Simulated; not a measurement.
# How settings change the result for void in InAgP2S6 (60 atoms)

One fixed geometry of void in InAgP2S6 (60 atoms) is solved on a ladder of settings.

Program: an electronic-structure code. Level of theory: Kohn-Sham DFT, PBE, PAW (set soft_2), plane waves. Results are calculated unless marked as measured.

## Step 1: The starting structure

The cell holds 60 atoms: 6 In, 6 Ag, 12 P and 36 S. Cell: a = 12.364 Å, b = 12.364 Å, c = 12.957 Å, α = 90.0°, β = 90.0°, γ = 120.0°. It derives from InAgP2S6 (P-31c, COD entry), repeated 2×2×1. P-31c (COD entry) InAgP2S6 (cell 6.182, 6.182, 12.96, 90, 90, 120), 2 x 2 x 1 conventional cells, the 2 In, 2 Ag, 4 P, 12 S nearest the centre removed; not relaxed, displaced by a Gaussian of 0.02 Å. Nearest the centre at fractional (0.511, 0.503, 0.506): P23 at 4.21 Å, P6 at 4.27 Å, Ag50 at 4.79 Å, Ag3 at 4.88 Å, Ag18 at 4.91 Å, Ag4 at 4.91 Å, S58 at 5.20 Å, S32 at 5.24 Å.

Limits known from the start: The main run has no spin polarisation, so any moments at edges, vacancies or dangling bonds can't form in it. Sampling is at Γ alone, for a cell whose shortest periodic width is 11 Å.

## Step 2: Plane-wave single point

This run is the reference for what follows, at a cutoff of 420 eV.

Input file input.yaml:

```yaml
crystal:
  lattice:
    - [12.364, 0.0, 0.0]
    - [-6.182, 10.70754, 0.0]
    - [0.0, 0.0, 12.957]
  atoms:
    - { symbol: In, position: [0.00366, 0.00027, 0.24892] }
    - { symbol: In, position: [0.0009, 0.00035, 0.75061] }
    - { symbol: Ag, position: [0.33583, 0.16706, 0.25106] }
    - { symbol: Ag, position: [0.15939, 0.3291, 0.75042] }
    - { symbol: P, position: [0.16798, 0.33368, 0.16432] }
    - { symbol: P, position: [0.1691, 0.33721, 0.33654] }
    - { symbol: P, position: [0.33426, 0.16615, 0.83701] }
    - { symbol: S, position: [0.15911, 0.17295, 0.12297] }
    - { symbol: S, position: [0.3299, 0.48862, 0.11903] }
    - { symbol: S, position: [0.0145, 0.34379, 0.11866] }
    - { symbol: S, position: [0.0129, 0.16998, 0.37978] }
    - { symbol: S, position: [0.34268, 0.32845, 0.87993] }
    - { symbol: S, position: [0.17229, 0.01424, 0.87914] }
    - { symbol: S, position: [0.48801, 0.15877, 0.8808] }
    - { symbol: S, position: [0.34355, 0.01485, 0.62011] }
    - { symbol: In, position: [0.00293, 0.50148, 0.2496] }
    - { symbol: In, position: [0.00083, 0.50236, 0.74877] }
    - { symbol: Ag, position: [0.33632, 0.6707, 0.25477] }
    - { symbol: Ag, position: [0.16841, 0.8338, 0.75079] }
    - { symbol: P, position: [0.16567, 0.83042, 0.1637] }
    - { symbol: P, position: [0.17095, 0.83611, 0.33364] }
    - { symbol: P, position: [0.33188, 0.66962, 0.83567] }
    - { symbol: P, position: [0.33168, 0.66579, 0.66579] }
    - { symbol: S, position: [0.15822, 0.67191, 0.11982] }
    - { symbol: S, position: [0.32606, 0.98273, 0.11783] }
    - { symbol: S, position: [0.01552, 0.84468, 0.12033] }
    - { symbol: S, position: [0.3281, 0.84007, 0.37968] }
    - { symbol: S, position: [0.01369, 0.66973, 0.38055] }
    - { symbol: S, position: [0.157, 0.98507, 0.38092] }
    - { symbol: S, position: [0.34152, 0.82903, 0.88206] }
    - { symbol: S, position: [0.17116, 0.51271, 0.88294] }
    - { symbol: S, position: [0.48602, 0.65577, 0.87822] }
    - { symbol: S, position: [0.17398, 0.65497, 0.61973] }
    - { symbol: In, position: [0.49944, 0.99995, 0.25001] }
    - { symbol: In, position: [0.4993, 0.99993, 0.74886] }
    - { symbol: Ag, position: [0.83614, 0.1652, 0.25037] }
    - { symbol: P, position: [0.67237, 0.3361, 0.16399] }
    - { symbol: P, position: [0.82916, 0.16447, 0.83643] }
    - { symbol: P, position: [0.83465, 0.16846, 0.66669] }
    - { symbol: S, position: [0.65598, 0.16955, 0.11831] }
    - { symbol: S, position: [0.83056, 0.48876, 0.12002] }
    - { symbol: S, position: [0.51112, 0.34026, 0.12152] }
    - { symbol: S, position: [0.83268, 0.34259, 0.37977] }
    - { symbol: S, position: [0.84242, 0.32787, 0.88157] }
    - { symbol: S, position: [0.6713, 0.01356, 0.88122] }
    - { symbol: S, position: [0.98512, 0.15664, 0.87925] }
    - { symbol: S, position: [0.67305, 0.15707, 0.6224] }
    - { symbol: S, position: [0.98946, 0.32887, 0.61767] }
    - { symbol: S, position: [0.84176, 0.01326, 0.61755] }
    - { symbol: Ag, position: [0.83516, 0.66698, 0.25211] }
    - { symbol: P, position: [0.66991, 0.83439, 0.16355] }
    - { symbol: P, position: [0.83317, 0.66818, 0.83527] }
    - { symbol: S, position: [0.65516, 0.66963, 0.11922] }
    - { symbol: S, position: [0.82946, 0.98772, 0.11934] }
    - { symbol: S, position: [0.51118, 0.84033, 0.1201] }
    - { symbol: S, position: [0.65499, 0.98705, 0.37741] }
    - { symbol: S, position: [0.83875, 0.82555, 0.88067] }
    - { symbol: S, position: [0.6716, 0.51174, 0.87861] }
    - { symbol: S, position: [0.98345, 0.65307, 0.88167] }
    - { symbol: S, position: [0.98716, 0.8302, 0.61846] }
kpoints:
  mp_grid: { grid: [1, 1, 1] }
hamiltonian:
  xc: pbe
scf:
  occupations: { method: gaussian, width: 0.025 }
output:
  forces: true
  stress: true
  populations: intrinsic
  dos:
    method: { smearing: { sigma: 0.08 } }
    de: 0.1
    projected: { site_lists: { Ag: [Ag], In: [In], P: [P], S: [S] } }
  eigenvalues: true
  write_density: true
  write_potential: true
  volumetric_format: npy
```

Run with:

```
> dft run input.yaml --threads 4 --pin off --max-ram 8192MiB --backend cpu --events-out ev --progress --plain --runs-dir out
```

Numbers of over 12 decimals in the logs are rounded to 6 here.

Output:

```text
Engine: dft, aarch64-unknown-linux-gnu
Pseudopotentials: kind: paw
Pseudopotential: In, paw, valence charge 13, recommended cutoff 420 eV (normal), In.paw
Pseudopotential: Ag, paw, valence charge 19, recommended cutoff 420 eV (normal), Ag.paw
Pseudopotential: P, paw, valence charge 5, recommended cutoff 420 eV (normal), P.paw
Pseudopotential: S, paw, valence charge 6, recommended cutoff 420 eV (normal), S.paw
Functional definition: PBE
  parameter kappa = 0.804
  parameter beta = 0.066725
  exchange = pbe_x(kappa = kappa, mu = beta*pi^2/3)
  correlation = pbe_c(beta = beta)
Crystal: 60 atoms, lattice volume = 1715.352 Å³
Basis set: ecut = 420 eV, 33481 PW (Γ), exchange–correlation on 180×180×180 points (8 copies of the dense FFT grid, shifted against one another)
Bands: 294, of which v1, the nominal top of the filled ones, is band 234 counted from 1 (233 counted from 0)
Symmetry: 1 space group operations
Space group: P1 (ITA 1), of the structure as read, at distance tolerance 1.2e-4 Å
k-points: 1
Non-local potential: In, projectors of the file, l = 0: 2, l = 1: 2, l = 2: 2, l = 3: 2
Non-local potential: Ag, projectors of the file, l = 0: 3, l = 1: 2, l = 2: 2, l = 3: 1
Non-local potential: P, projectors of the file, l = 0: 2, l = 1: 2, l = 2: 2
Non-local potential: S, projectors of the file, l = 0: 2, l = 1: 2, l = 2: 2
PAW form: soft (Blöchl's): semilocal exchange-correlation on the pseudo side does not see the compensation charge
PAW one-centre angular grid: In, 590 points (default); XC on 64 Gauss nodes
PAW one-centre angular grid: Ag, 590 points (default); XC on 64 Gauss nodes
PAW one-centre angular grid: P, 110 points (default); XC on 64 Gauss nodes
PAW one-centre angular grid: S, 110 points (default); XC on 64 Gauss nodes
Initial density: superposition of atomic densities (neutral atoms: chi_scale 0, normalization atom), corrected by the library's trained network
Initial wavefunctions: pseudopotential atomic-orbital guess
Functional: x = pbe(κ = 0.804, μ = 0.219515), c = pbe(β = 0.066725)
SCF iter   1: F=—  HF=-120674.402518 eV  |F-HF|=—  |Δ(HF+E_count)|=         —  Δρ=5.74e-3  dr2=1.40e0  ethr=1.77e-3  ⟨swp⟩=8.0  Hψ=1417  notcnv=0  defer=10
preconditioner: auto → LDOS  [metal: Δε(μ)=0.008 eV  Ē_g=9.974 eV  σ=0.025 eV  W_gap=0.17  n_scr=326 (ndim 8)  ℏωp=18.4 eV  f_vac=0.168  D(μ)=88.22/eV (n_scr^D=804)  β→1.0]
SCF iter   2: F=—  HF=-120674.340743 eV  |F-HF|=—  |Δ(HF+E_count)|=   6.18e-2  Δρ=9.65e-3  dr2=5.97e0  ethr=3.00e-4  ⟨swp⟩=2.0  Hψ=494  notcnv=0  defer=53  recentre
SCF iter   3: F=—  HF=-120674.262303 eV  |F-HF|=—  |Δ(HF+E_count)|=   7.84e-2  Δρ=3.81e-3  dr2=9.44e-1  ethr=3.00e-4  ⟨swp⟩=2.0  Hψ=375  notcnv=0  defer=53
SCF iter   4: F=—  HF=-120674.226072 eV  |F-HF|=—  |Δ(HF+E_count)|=   3.62e-2  Δρ=2.46e-3  dr2=3.77e-1  ethr=2.02e-4  ⟨swp⟩=2.0  Hψ=242  notcnv=0  defer=53
SCF iter   5: F=—  HF=-120674.209558 eV  |F-HF|=—  |Δ(HF+E_count)|=   1.65e-2  Δρ=1.13e-3  dr2=7.02e-2  ethr=8.06e-5  ⟨swp⟩=2.0  Hψ=247  notcnv=0  defer=53
SCF iter   6: F=—  HF=-120674.208047 eV  |F-HF|=—  |Δ(HF+E_count)|=   1.51e-3  Δρ=1.42e-3  dr2=1.25e-1  ethr=1.50e-5  ⟨swp⟩=2.0  Hψ=368  notcnv=0  defer=53
SCF iter   7: F=—  HF=-120674.205902 eV  |F-HF|=—  |Δ(HF+E_count)|=   2.15e-3  Δρ=8.56e-4  dr2=3.92e-2  ethr=1.50e-5  ⟨swp⟩=1.0  Hψ=241  notcnv=0  defer=53
SCF iter   8: F=—  HF=-120674.204797 eV  |F-HF|=—  |Δ(HF+E_count)|=   1.10e-3  Δρ=4.97e-4  dr2=8.81e-3  ethr=8.38e-6  ⟨swp⟩=1.0  Hψ=241  notcnv=0  defer=53
SCF iter   9: F=—  HF=-120674.204409 eV  |F-HF|=—  |Δ(HF+E_count)|=   3.88e-4  Δρ=4.47e-4  dr2=7.83e-3  ethr=1.88e-6  ⟨swp⟩=2.0  Hψ=246  notcnv=0  defer=53
SCF iter  10: F=—  HF=-120674.204139 eV  |F-HF|=—  |Δ(HF+E_count)|=   2.70e-4  Δρ=3.18e-4  dr2=3.37e-3  ethr=1.67e-6  ⟨swp⟩=1.0  Hψ=241  notcnv=0  defer=53
[...]
SCF iter  19: F=—  HF=-120674.204894 eV  |F-HF|=—  |Δ(HF+E_count)|=   1.83e-6  Δρ=1.68e-5  dr2=1.07e-5  ethr=4.85e-9  ⟨swp⟩=2.0  Hψ=382  notcnv=0  defer=53
SCF iter  20: F=—  HF=-120674.204893 eV  |F-HF|=—  |Δ(HF+E_count)|=   7.42e-7  Δρ=1.30e-5  dr2=7.14e-6  ethr=2.28e-9  ⟨swp⟩=2.0  Hψ=360  notcnv=0  defer=53
SCF iter  21: F=—  HF=-120674.204893 eV  |F-HF|=—  |Δ(HF+E_count)|=   3.89e-7  Δρ=1.01e-5  dr2=4.53e-6  ethr=1.53e-9  ⟨swp⟩=3.0  Hψ=387  notcnv=0  defer=53
SCF iter  22: F=—  HF=-120674.204893 eV  |F-HF|=—  |Δ(HF+E_count)|=   3.08e-7  Δρ=8.15e-6  dr2=2.88e-6  ethr=9.68e-10  ⟨swp⟩=2.0  Hψ=247  notcnv=0  defer=53
SCF iter  23: F=—  HF=-120674.204892 eV  |F-HF|=—  |Δ(HF+E_count)|=   2.07e-7  Δρ=6.14e-6  dr2=1.62e-6  ethr=6.15e-10  ⟨swp⟩=2.0  Hψ=243  notcnv=0  defer=53
SCF iter  24: F=—  HF=-120674.204892 eV  |F-HF|=—  |Δ(HF+E_count)|=   1.18e-7  Δρ=4.84e-6  dr2=8.95e-7  ethr=3.47e-10  ⟨swp⟩=2.0  Hψ=379  notcnv=0  defer=53
SCF iter  25: F=—  HF=-120674.204892 eV  |F-HF|=—  |Δ(HF+E_count)|=   5.56e-8  Δρ=3.96e-6  dr2=5.68e-7  ethr=1.91e-10  ⟨swp⟩=2.0  Hψ=245  notcnv=0  defer=53
SCF iter  26: F=—  HF=-120674.204892 eV  |F-HF|=—  |Δ(HF+E_count)|=   5.17e-8  Δρ=2.92e-6  dr2=3.11e-7  ethr=1.21e-10  ⟨swp⟩=2.0  Hψ=243  notcnv=0  defer=53
SCF iter  27: F=—  HF=-120674.204892 eV  |F-HF|=—  |Δ(HF+E_count)|=   2.75e-8  Δρ=1.60e-6  dr2=1.05e-7  ethr=6.65e-11  ⟨swp⟩=2.0  Hψ=369  notcnv=0  defer=53
SCF iter  28: F=-120674.204892 eV  HF=-120674.204892 eV  |F-HF|=4.40e-8  |Δ(HF+E_count)|=   5.24e-9  Δρ=1.17e-6  dr2=5.06e-8  ethr=2.14e-11  ⟨swp⟩=20.0  Hψ=2699  notcnv=0
SCF 1 converged in 28 iterations: F = -120674.204892 eV  dr2 = 5.06e-8
  greatest PAW one-centre occupation: 1.000 electrons in one spin orbital (limit 2), on the Ag atom at site 18 (counted from 0), in its partial waves of l = 0
WARN: The output density's exchange-correlation potential varies sharply where the density is thin. Do not read a vacuum level from v_tot or v_xc, or from such a field of the output density. On a cell that repeats whose density bears no net charge and no dipole along the vacuum's axis use v_es (v_loc + v_h of the components); [...]
SCF converged after 28 iterations
Free energy (F): -120674.204892 eV
Harris-Foulkes:  -120674.204892 eV  (|F-HF|=4.40e-8)
Internal energy: -120674.169100 eV  (E = F + TS)
E sigma→0 (E₀):  -120674.186996 eV
Entropy (-TS):   -0.035792 eV (-0.597 meV/atom)
Fermi energy:    3.584109 eV
--- Per-component energies (eV) ---
  E_band       = -4235.950918
  E_kinetic    = 9277.862700
  E_local      = -55007.347882  (includes V_loc(G=0)·N_el)
  E_nonlocal   = 4135.769504
  E_hartree    = 23886.523138
  E_xc         = -6593.672318
  E_vxc        = -5825.184160  (∫ρ·V_xc dr)
  E_paw        = -76804.258729  (= ΣΔE_a)
  E_vpaw       = -4590.075773  (= ΣTr[D̂ρ^β])
  E_aug_tail   = 0.002154  (compensation charges beyond the density's cutoff)
  E_ewald      = -19569.047667
  E_smearing   = -0.035792  (= −TS)
  E_closure    = -0.000000  (closes the sum)
  Σ components = -120674.204892   (vs F -120674.204892, Δ=0.00e0)
--- Forces (eV/Å), atoms counted from 1 ---
  atom   1  In    -0.03950052     0.60264103    -0.32560204
  atom   2  In    -0.51805381    -1.29387128    -0.60812657
  atom   3  Ag    -0.06156588     0.06417464    -0.47249191
  atom   4  Ag    -0.05377147     0.14549829     0.53058249
  atom   5  P      0.42026201     1.58284824     0.71460134
  atom   6  P     -0.09391740    -0.38549039     0.22538059
  atom   7  P      0.56633191     1.01532028     0.65754809
  atom   8  S      0.49596028    -0.74761438    -0.48761964
  atom   9  S     -0.52433130    -0.39671163     0.67621050
  atom  10  S     -0.54335626    -0.45739671    -0.03739158
  atom  11  S     -0.03074827     0.38557891    -0.37090146
  atom  12  S      0.09289090    -0.74152973    -1.22654166
  atom  13  S     -0.21513130    -0.65745678    -0.26289063
  atom  14  S     -0.37651141     0.17073592    -0.18490678
[...]
atom  59  S      0.51530991     0.34098663    -0.61704323
  atom  60  S      0.30162066     0.39966023     1.45095995
  max |Σ_I F_I| component: 1.39e-4 eV/Å
--- Stress (GPa, compression-positive) ---
       -0.541453      -0.037963      -0.287085
       -0.037962      -0.026243       0.178100
       -0.287085       0.178100      -0.895393
  P = ⅓ Tr σ = -0.4877 GPa (-4.877 kbar)
--- Band table (eV) ---
  k-point 0: bands = ["-87.5200", "-87.3868", "-87.3845", "-87.3583", [... 278 levels ...], "8.0859", "8.1832", "8.2739", "8.2767", "8.3245", "8.3503", "8.4040", "8.5336", "8.5665", "8.6191", "8.6658", "8.7353"]
--- intrinsic populations: 60 sites ---
  site symbol       q [e]
     0     In     12.6591
     1     In     12.6205
     2     Ag     18.4522
[...]
59      S      6.5116
  spilling = -0.000000 (of n_electrons = 468.000000)
```

Run time: 87 s. Hardware: 4 threads of Arm Neoverse N1, shared host; peak memory 2 GiB; 4.3 min of CPU time.

The program notes that the exchange-correlation potential is rough where the density is thin.

The run gave:

| Property | Result |
| --- | --- |
| free energy | -120674.2049 eV |
| free energy per atom | -2011.2367 eV/atom |
| SCF cycles | 28 |
| pressure | -0.4877 GPa |
| r.m.s. force component | 0.6257 eV/Å |
| longest force | 2.773 eV/Å |
| Fermi energy | 3.584 eV |
| levels partly filled by over 2 per cent | 3 |

The r.m.s. force component of 0.63 eV/Å and the pressure of -0.49 GPa set the scale for the differences below.

[end of part 1 of 3]

[Logs are printed without paths, hosts, clocks, repeated set-up lines and the standing remarks that a program may print on its own settings, such as how far it seeks lower states.]

[Hosts, paths, dates, database ids (printed as entryN), source tags and the programs' standing remarks are cut or masked in the printed files.]
